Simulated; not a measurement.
**The (111) face of bcc Be (18-atom slab): surface electronic structure**

Aim: the bands that angle-resolved photoemission would see on the (111) face of bcc Be (18-atom slab), and the vacuum level.

Calculated with an electronic-structure code; DFT, PBEsol, plane-wave PAW, default files, scalar-relativistic.

## (1) Set-up

The cell holds 18 atoms: 18 Be. Cell: a = 3.544 Å, b = 3.544 Å, c = 26.299 Å, α = 90.0°, β = 90.0°, γ = 60.0°. It derives from Be. How the cell was made: stoichiometric; both faces alike. Regions: L1, 1 atom (1 Be); L2, 1 atom (1 Be); L3, 1 atom (1 Be); mid, 4 atoms (4 Be); rest, 11 atoms (11 Be). Vacuum lies along c.

## (2) Relaxing the atoms

The cut or typed positions aren't at rest, and spectra shift with geometry, so the relaxation comes first. 6 atoms are held to stand for the bulk.

File input.yaml:

```yaml
crystal:
  lattice:
    - [3.5443612892, 0.0, 0.0]
    - [1.7721806446, 3.0695069167, 0.0]
    - [0.0, 0.0, 26.2993252155]
  atoms:
    - { symbol: Be, position: [0.0, 0.0, 0.733833475] }
    - { symbol: Be, position: [0.333333333, 0.333333333, 0.706323654] }
    - { symbol: Be, position: [0.666666667, 0.666666667, 0.678813834] }
    - { symbol: Be, position: [0.0, 0.0, 0.651304013] }
    - { symbol: Be, position: [0.333333333, 0.333333333, 0.623794193] }
    - { symbol: Be, position: [0.666666667, 0.666666667, 0.596284372] }
    - { symbol: Be, position: [0.0, 0.0, 0.568774551] }
    - { symbol: Be, position: [0.333333333, 0.333333333, 0.541264731] }
    - { symbol: Be, position: [0.666666667, 0.666666667, 0.51375491] }
    - { symbol: Be, position: [0.0, 0.0, 0.48624509] }
    - { symbol: Be, position: [0.333333333, 0.333333333, 0.458735269] }
    - { symbol: Be, position: [0.666666667, 0.666666667, 0.431225449] }
    - { symbol: Be, position: [0.0, 0.0, 0.403715628] }
    - { symbol: Be, position: [0.333333333, 0.333333333, 0.376205807] }
    - { symbol: Be, position: [0.666666667, 0.666666667, 0.348695987] }
    - { symbol: Be, position: [0.0, 0.0, 0.321186166] }
    - { symbol: Be, position: [0.333333333, 0.333333333, 0.293676346] }
    - { symbol: Be, position: [0.666666667, 0.666666667, 0.266166525] }
kpoints:
  mp_grid: { grid: [12, 12, 1] }
scf:
  occupations: { method: fermi_dirac, width: 0.05 }
  n_extra_bands: 14
hamiltonian:
  xc: pbesol
  pseudopotentials: { kind: paw }
output:
  forces: true
  write_potential: true
  volumetric_format: []
relax:
  f_tol: 0.03
  max_steps: 45
  constraints: [{ sites: [6, 7, 8, 9, 10, 11] }]
```

Command:

```bash
$ dft run input.yaml --threads 2 --pin off --max-ram 4096MiB --backend cpu --events-out ev --progress --plain --runs-dir out
```

Numbers of over 12 decimals in the logs are rounded to 6 here.

What it wrote:

```text
scf.n_extra_bands = 14 over 18 filled bands (N_el = 36.0): the run solves 32 bands
Engine: dft, aarch64-unknown-linux-gnu
Pseudopotentials: kind: paw
Pseudopotential: Be, paw, valence charge 2, recommended cutoff 420 eV (normal), Be.paw
Functional definition: PBEsol
  exchange = pbesol_x
  correlation = pbesol_c
Crystal: 18 atoms, lattice volume = 286.122 Å³
Basis set: ecut = 420 eV, 5541 PW (Γ), exchange–correlation on 48×48×360 points (8 copies of the dense FFT grid, shifted against one another)
Bands: 32, of which v1, the nominal top of the filled ones, is band 18 counted from 1 (17 counted from 0)
Symmetry: 12 space group operations
Space group: P-3m1 (ITA 164), of the structure as read, at distance tolerance 6.6e-5 Å
k-points: 19 of 144
Non-local potential: Be, projectors of the file, l = 0: 2, l = 1: 2, l = 2: 1
PAW form: soft (Blöchl's): semilocal exchange-correlation on the pseudo side does not see the compensation charge
PAW frozen core: Be, regenerated for the run's functional, and the local potential with it (the file was generated under x = pbe(κ = 0.804, μ = 0.219515), c = pbe(β = 0.066725))
PAW one-centre angular grid: Be, 110 points (default); XC on 64 Gauss nodes
Initial density: superposition of atomic densities (neutral atoms: chi_scale 0, normalization atom), corrected by the library's trained network
Initial wavefunctions: pseudopotential atomic-orbital guess
Functional: x = pbesol(κ = 0.804, μ = 0.123457), c = pbesol(β = 0.046)
SCF iter   1: F=—  HF=-1621.318059 eV  |F-HF|=—  |Δ(HF+E_count)|=         —  Δρ=2.81e-3  dr2=1.36e-1  ethr=1.77e-3  ⟨swp⟩=13.4  Hψ=5830  notcnv=0  defer=58
preconditioner: auto → LDOS  [metal: Δε(μ)=0.045 eV  Ē_g=7.873 eV  σ=0.050 eV  W_gap=0.22  n_scr=16 (ndim 8)  ℏωp=13.2 eV  f_vac=0.393  D(μ)=2.70/eV (n_scr^D=10)  β→1.0]
SCF iter   2: F=—  HF=-1621.304489 eV  |F-HF|=—  |Δ(HF+E_count)|=   1.36e-2  Δρ=1.47e-3  dr2=3.99e-2  ethr=3.79e-4  ⟨swp⟩=3.3  Hψ=1233  notcnv=0  defer=103
SCF iter   3: F=—  HF=-1621.298047 eV  |F-HF|=—  |Δ(HF+E_count)|=   6.44e-3  Δρ=2.51e-4  dr2=5.93e-4  ethr=1.11e-4  ⟨swp⟩=2.6  Hψ=916  notcnv=0  defer=103
SCF iter   4: F=—  HF=-1621.297385 eV  |F-HF|=—  |Δ(HF+E_count)|=   6.62e-4  Δρ=6.46e-5  dr2=1.97e-5  ethr=1.65e-6  ⟨swp⟩=2.7  Hψ=1087  notcnv=0  defer=103
iter 5 did not close the SCF: its close was put off for the readings that it lacked (scf_convergence_deferred on its scf_iter line)
SCF iter   5: F=-1621.297397 eV  HF=-1621.297397 eV  |F-HF|=3.05e-7  |Δ(HF+E_count)|=   1.23e-5  Δρ=1.85e-5  dr2=2.45e-6  ethr=5.46e-8  ⟨swp⟩=2.3  Hψ=886  notcnv=0  defer=103
SCF iter   6: F=-1621.297398 eV  HF=-1621.297398 eV  |F-HF|=4.91e-8  |Δ(HF+E_count)|=   7.22e-7  Δρ=4.38e-6  dr2=1.18e-7  ethr=6.80e-9  ⟨swp⟩=10.0  Hψ=4522  notcnv=0
SCF 1 converged in 6 iterations: F = -1621.297398 eV  dr2 = 1.18e-7
  greatest PAW one-centre occupation: 0.379 electrons in one spin orbital (limit 2), on the Be atom at site 16 (counted from 0), in its partial waves of l = 0
relax step   1: F+E_penalty+E_count = -1621.29739781 eV  Δ(F+E_penalty+E_count) = +0.000e0 eV  max|allowed force component| = 9.244e-1 eV/Å  Δτ_max = 0.0000 Å  (6 SCF iters, dr2 threshold 2.25e-5 eV, accepted)
Initial density: handed on by an earlier stage of this run
Initial wavefunctions: those handed on with the density
iter 1 solved again at ethr=3.82e-4 eV; its pass at ethr=3.10e-3 eV (dr2=1.38e-1 eV) is discarded
SCF iter   1: F=—  HF=-1621.562083 eV  |F-HF|=—  |Δ(HF+E_count)|=         —  Δρ=3.83e-3  dr2=1.47e-1  ethr=3.82e-4  ⟨swp⟩=1.9  Hψ=3227  notcnv=0  defer=106
preconditioner: auto → LDOS  [insulator: Δε(μ)=0.123 eV  Ē_g=7.962 eV  σ=0.050 eV  W_gap=0.54  n_scr=16 (ndim 8)  ℏωp=13.2 eV  f_vac=0.398  D(μ)=2.31/eV (n_scr^D=10)  ε∞_Penn≈3.7  β→1.0]
SCF iter   2: F=—  HF=-1621.533065 eV  |F-HF|=—  |Δ(HF+E_count)|=   2.90e-2  Δρ=2.02e-3  dr2=2.96e-2  ethr=3.82e-4  ⟨swp⟩=2.4  Hψ=969  notcnv=0  defer=106
SCF iter   3: F=—  HF=-1621.524319 eV  |F-HF|=—  |Δ(HF+E_count)|=   8.75e-3  Δρ=2.54e-4  dr2=5.35e-4  ethr=8.21e-5  ⟨swp⟩=2.3  Hψ=1032  notcnv=0  defer=107
SCF iter   4: F=—  HF=-1621.524212 eV  |F-HF|=—  |Δ(HF+E_count)|=   1.07e-4  Δρ=6.64e-5  dr2=5.37e-5  ethr=1.49e-6  ⟨swp⟩=3.3  Hψ=1152  notcnv=0  defer=107
SCF iter   5: F=-1621.524224 eV  HF=-1621.524222 eV  |F-HF|=1.27e-6  |Δ(HF+E_count)|=   9.84e-6  Δρ=1.79e-5  dr2=2.02e-6  ethr=1.48e-7  ⟨swp⟩=13.1  Hψ=4628  notcnv=0
SCF 2 converged in 5 iterations: F = -1621.524224 eV  dr2 = 2.02e-6
  greatest PAW one-centre occupation: 0.382 electrons in one spin orbital (limit 2), on the Be atom at site 16 (counted from 0), in its partial waves of l = 0
relax step   2: F+E_penalty+E_count = -1621.52422353 eV  Δ(F+E_penalty+E_count) = -2.268e-1 eV  max|allowed force component| = 6.347e-1 eV/Å  Δτ_max = 0.0775 Å  (5 SCF iters, dr2 threshold 5.34e-5 eV, accepted)
iter 1 solved again at ethr=5.83e-4 eV; its pass at ethr=3.10e-3 eV (dr2=2.10e-1 eV) is discarded
SCF iter   1: F=—  HF=-1621.756420 eV  |F-HF|=—  |Δ(HF+E_count)|=         —  Δρ=5.60e-3  dr2=2.09e-1  ethr=5.83e-4  ⟨swp⟩=1.5  Hψ=3277  notcnv=0  defer=85
preconditioner: auto → LDOS  [metal: Δε(μ)=0.097 eV  Ē_g=7.985 eV  σ=0.050 eV  W_gap=0.40  n_scr=16 (ndim 8)  ℏωp=13.2 eV  f_vac=0.400  D(μ)=3.00/eV (n_scr^D=10)  β→1.0]
SCF iter   2: F=—  HF=-1621.704835 eV  |F-HF|=—  |Δ(HF+E_count)|=   5.16e-2  Δρ=2.89e-3  dr2=8.66e-2  ethr=5.80e-4  ⟨swp⟩=2.3  Hψ=990  notcnv=0  defer=85
SCF iter   3: F=—  HF=-1621.685577 eV  |F-HF|=—  |Δ(HF+E_count)|=   1.93e-2  Δρ=4.12e-4  dr2=1.90e-3  ethr=2.40e-4  ⟨swp⟩=2.2  Hψ=928  notcnv=0  defer=103
SCF iter   4: F=—  HF=-1621.684714 eV  |F-HF|=—  |Δ(HF+E_count)|=   8.64e-4  Δρ=1.12e-4  dr2=1.87e-4  ethr=5.28e-6  ⟨swp⟩=2.6  Hψ=1076  notcnv=0  defer=112
SCF iter   5: F=-1621.684690 eV  HF=-1621.684697 eV  |F-HF|=6.47e-6  |Δ(HF+E_count)|=   1.67e-5  Δρ=2.75e-5  dr2=9.41e-6  ethr=6.99e-8  ⟨swp⟩=11.7  Hψ=5018  notcnv=0
SCF 3 converged in 5 iterations: F = -1621.684690 eV  dr2 = 9.41e-6
  greatest PAW one-centre occupation: 0.383 electrons in one spin orbital (limit 2), on the Be atom at site 16 (counted from 0), in its partial waves of l = 0
relax step   3: F+E_penalty+E_count = -1621.68469040 eV  Δ(F+E_penalty+E_count) = -1.605e-1 eV  max|allowed force component| = 1.749e-1 eV/Å  Δτ_max = 0.1582 Å  (5 SCF iters, dr2 threshold 2.52e-5 eV, accepted)
[...]
relax step   4: F+E_penalty+E_count = -1621.70241059 eV  Δ(F+E_penalty+E_count) = -1.772e-2 eV  max|allowed force component| = 6.491e-2 eV/Å  Δτ_max = 0.0823 Å  (5 SCF iters, dr2 threshold 2.32e-6 eV, accepted)
SCF iter   1: F=—  HF=-1621.704538 eV  |F-HF|=—  |Δ(HF+E_count)|=         —  Δρ=4.33e-4  dr2=4.52e-3  ethr=6.21e-5  ⟨swp⟩=3.2  Hψ=1638  notcnv=0  defer=110
preconditioner: auto → LDOS  [metal: Δε(μ)=0.029 eV  Ē_g=7.939 eV  σ=0.050 eV  W_gap=0.14  n_scr=16 (ndim 8)  ℏωp=13.2 eV  f_vac=0.402  D(μ)=3.32/eV (n_scr^D=12)  β→1.0]
SCF iter   2: F=—  HF=-1621.703985 eV  |F-HF|=—  |Δ(HF+E_count)|=   5.53e-4  Δρ=2.26e-4  dr2=3.74e-4  ethr=1.25e-5  ⟨swp⟩=2.5  Hψ=1076  notcnv=0  defer=110
SCF iter   3: F=—  HF=-1621.703882 eV  |F-HF|=—  |Δ(HF+E_count)|=   1.03e-4  Δρ=4.77e-5  dr2=3.80e-5  ethr=1.04e-6  ⟨swp⟩=2.0  Hψ=785  notcnv=0  defer=110
SCF iter   4: F=—  HF=-1621.703113 eV  |F-HF|=—  |Δ(HF+E_count)|=   7.69e-4  Δρ=8.65e-6  dr2=2.91e-6  ethr=1.06e-7  ⟨swp⟩=2.6  Hψ=958  notcnv=0  defer=110
SCF iter   5: F=-1621.703113 eV  HF=-1621.703113 eV  |F-HF|=1.36e-8  |Δ(HF+E_count)|=   1.33e-7  Δρ=1.78e-6  dr2=4.55e-8  ethr=2.78e-10  ⟨swp⟩=10.0  Hψ=4166  notcnv=0
SCF 5 converged in 5 iterations: F = -1621.703113 eV  dr2 = 4.55e-8
  greatest PAW one-centre occupation: 0.384 electrons in one spin orbital (limit 2), on the Be atom at site 16 (counted from 0), in its partial waves of l = 0
relax step   5: F+E_penalty+E_count = -1621.70311267 eV  Δ(F+E_penalty+E_count) = -7.021e-4 eV  max|allowed force component| = 1.837e-2 eV/Å  Δτ_max = 0.0126 Å  (5 SCF iters, accepted)
NSCF: frozen V_eff on 19 k-points
the band table was solved once a step of the walk had ended and its energy, with any forces and stress, was formed, with the checks that follow a solve (5407 applications of the Hamiltonian). They found nothing against the state; the energy, forces and stress were not computed again (output.eigenvalues in the input reference)
WARN: The output density's exchange-correlation potential varies sharply where the density is thin. Do not read a vacuum level from v_tot or v_xc, or from such a field of the output density. On a cell that repeats whose density bears no net charge and no dipole along the vacuum's axis use v_es (v_loc + v_h of the components); under efield.dipole_correction with no amplitude use v_es + v_field, which holds any externa [...]
SCF converged after 5 iterations
Free energy (F): -1621.703113 eV
Harris-Foulkes:  -1621.703113 eV  (|F-HF|=1.36e-8)
Internal energy: -1621.677042 eV  (E = F + TS)
E sigma→0 (E₀):  -1621.690077 eV
Entropy (-TS):   -0.026071 eV (-1.448 meV/atom)
Fermi energy:    2.113054 eV
--- Per-component energies (eV) ---
  E_band       = -98.813197
  E_kinetic    = 369.797362
  E_local      = -11768.314941  (includes V_loc(G=0)·N_el)
  E_nonlocal   = 79.807360
  E_hartree    = 5806.832926
  E_xc         = -349.436716
  E_vxc        = -369.392448  (∫ρ·V_xc dr)
  E_paw        = -1029.948957  (= ΣΔE_a)
  E_vpaw       = -24.364537  (= ΣTr[D̂ρ^β])
  E_aug_tail   = -0.000011  (compensation charges beyond the density's cutoff)
  E_ewald      = 5269.414372
  E_core_change = 0.171564  (= ΣΔE_core)
  E_smearing   = -0.026071  (= −TS)
  E_closure    = -0.000000  (closes the sum)
  Σ components = -1621.703113   (vs F -1621.703113, Δ=0.00e0)
--- Forces (eV/Å), atoms counted from 1 ---
  atom   1  Be     0.00000000    -0.00000000    -0.01251996
  atom   2  Be     0.00000000    -0.00000000     0.01422087
  atom   3  Be     0.00000000    -0.00000000    -0.00101075
  atom   4  Be    -0.00000000    -0.00000000     0.00796817
  atom   5  Be     0.00000000    -0.00000000     0.01837157
  atom   6  Be     0.00000000    -0.00000000     0.00501183
  atom   7  Be     0.00000000    -0.00000000     0.39922291
  atom   8  Be    -0.00000000    -0.00000000    -0.18548508
  atom   9  Be    -0.00000000     0.00000000    -0.11665684
  atom  10  Be     0.00000000    -0.00000000     0.11665684
  atom  11  Be     0.00000000     0.00000000     0.18548508
  atom  12  Be    -0.00000000     0.00000000    -0.39922291
  atom  13  Be     0.00000000     0.00000000    -0.00501183
  atom  14  Be     0.00000000     0.00000000    -0.01837157
  atom  15  Be    -0.00000000     0.00000000    -0.00796817
  atom  16  Be     0.00000000     0.00000000     0.00101075
  atom  17  Be     0.00000000     0.00000000    -0.01422087
  atom  18  Be     0.00000000     0.00000000     0.01251996
  max |Σ_I F_I| component: 6.42e-17 eV/Å
--- Band table (eV; the first three rows and the last of 19) ---
  k-point 0: bands = [... 14 lower, 2.2478, 2.4465, 2.4465, 2.7455, 3.1859, 3.1859, 3.3261, 3.3261, ... 10 higher]
  k-point 1: bands = [... 14 lower, 2.0824, 2.5104, 2.5431, 2.8741, 3.0407, 3.1250, 3.3912, 3.7388, ... 10 higher]
  k-point 2: bands = [... 14 lower, 1.1396, 1.5582, 2.0902, 2.8049, 3.0873, 3.2983, 3.6090, 3.7333, ... 10 higher]
  k-point 18: bands = [... 14 lower, -2.0831, -0.3882, -0.3882, 0.8881, 1.0983, 3.6161, 3.6161, 4.3778, ... 10 higher]
--- Relaxed structure (5 steps of the walk, 5 accepted, 0 SCFs on fresh bases) ---
  F+E_penalty+E_count = -1621.70311267 eV   max|allowed force component| = 1.837e-2 eV/Å
  atoms:
    - { symbol: Be, position: [-3.2217492753939627e-18, -1.288699710177627e-18, 0.729769] }
    - { symbol: Be, position: [0.333333, 0.333333, 0.702174] }
    - { symbol: Be, position: [0.666667, 0.666667, 0.691082] }
    - { symbol: Be, position: [1.0185488254648238e-18, 4.074195301899135e-19, 0.652589] }
    - { symbol: Be, position: [0.333333, 0.333333, 0.621109] }
    - { symbol: Be, position: [0.666667, 0.666667, 0.596566] }
    - { symbol: Be, position: [0.0, 0.0, 0.568774551] }
    - { symbol: Be, position: [0.333333, 0.333333, 0.541264731] }
    - { symbol: Be, position: [0.666667, 0.666667, 0.51375491] }
    - { symbol: Be, position: [0.0, 0.0, 0.48624509] }
    - { symbol: Be, position: [0.333333, 0.333333, 0.458735269] }
    - { symbol: Be, position: [0.666667, 0.666667, 0.431225449] }
    - { symbol: Be, position: [-2.2294057274015114e-19, 0, 0.403434] }
    - { symbol: Be, position: [0.333333, 0.333333, 0.378891] }
    - { symbol: Be, position: [0.666667, 0.666667, 0.347411] }
    - { symbol: Be, position: [-9.72472989041476e-18, -3.889891956150439e-18, 0.308918] }
    - { symbol: Be, position: [0.333333, 0.333333, 0.297826] }
    - { symbol: Be, position: [0.666667, 0.666667, 0.270231] }
```

Elapsed: 32 s, on 2 threads of Arm Neoverse V1, shared host; peak memory 0.58 GiB; 64 s of CPU time.

The steps of the relaxation:

```tsv
step	energy less that of the first step (eV)	largest force component (eV/Å)
1	0.0000	0.9244
2	-0.2268	0.6347
3	-0.3873	0.1749
4	-0.4050	0.0649
5	-0.4057	0.0184
```

Forces are held to the 12 operations that the run works with; a distortion that breaks them can't arise in this run.

The atoms that moved most (Å):

```tsv
atom	dx	dy	dz	length
Be16	0.000	0.000	-0.323	0.323
Be3	0.000	0.000	0.323	0.323
Be17	0.000	0.000	0.109	0.109
Be2	0.000	0.000	-0.109	0.109
Be1	0.000	0.000	-0.107	0.107
Be18	0.000	0.000	0.107	0.107
Be14	0.000	0.000	0.071	0.071
Be5	0.000	0.000	-0.071	0.071
```

Numbers from this step:

```yaml
free_energy: -1621.7031 eV
energy_at_zero_smearing: -1621.6901 eV
smearing_term_ts: 0.02607 eV
fermi_energy: 2.113 eV
symmetry_operations: 12
work_function_upper_face: 3.971 eV
work_function_lower_face: 3.971 eV
```

The relaxation ends 23 meV an atom lower, with a largest force component of 0.018 eV/Å on the free atoms.

(Part 1 of 3 ends here.)

[Logs are printed without paths, hosts, clocks, repeated set-up lines and the standing remarks that a program may print on its own settings, such as how far it seeks lower states.]

[Hosts, paths, dates, database ids (printed as entryN), source tags and the programs' standing remarks are cut or masked in the printed files.]

[Maps of the electrostatic potential energy from the program leave out the sawtooth potential of an applied field or a dipole correction, so their vacuum need not be flat; work functions include it.]
